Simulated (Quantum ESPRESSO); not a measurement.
Energy-loss spectra of MgO (Periclase) at finite momentum. Symmetry: Fm-3m, No. 225, cubic system. Conventional cell: a = 4.217 Å, b = 4.217 Å, c = 4.217 Å, α = 90.00°, β = 90.00°, γ = 90.00°. Nearest to Mg lie 6 O at 2.11 Å. Nearest to O lie 6 Mg at 2.11 Å. Farther neighbours and most contacts between anions are not listed. The calculation used DFT, PBE, plane waves with norm-conserving potentials (PseudoDojo 0.4.1), scalar-relativistic, Liouville-Lanczos linear response at finite momentum transfer (and 1 further level or step) in Quantum ESPRESSO 7.5, with response mesh 12×12×12, line width 0.5 eV, cutoff 90 Ry, momentum 0.15 Å⁻¹ in one of its runs. The centre of weight of the strongest loss peak in the window (loss function, TDDFT, q = 0.15 per Å) is 22.8 eV and the centre of weight of the strongest loss peak in the window (loss at larger momentum, q = 0.30 per Å) is 22.7 eV. The centre of weight of the strongest loss peak in the window (loss at larger momentum, q = 0.45 per Å) is 22.7 eV and the centre of weight of the strongest loss peak in the window (loss at larger momentum, q = 0.60 per Å) is 22.6 eV. The centre of weight of the strongest loss peak in the window (loss at larger momentum, q = 0.75 per Å) is 22.3 eV. It took 7 runs, 61 min in all on 4 MPI ranks of Arm Neoverse N1, shared host (the runs of this entry). The centre of weight of the loss peak moves most in “loss at larger momentum” (-2 %). It changes by under 1 % in “loss at larger momentum”, “loss at larger momentum” and “loss at larger momentum”. At q = 0.15 Å⁻¹ the loss function has distinct maxima near 22.8 eV.  The database entry behind the starting cell differs from later determinations by our own check (about 0.1 % long). The window ends at 40 eV, and stronger loss can lie above it. Excitons are missing, and the PBE gap shifts the onset of loss.

[Hosts, paths, dates, database ids (printed as entryN), source tags and the programs' standing remarks are cut or masked in the printed files.]
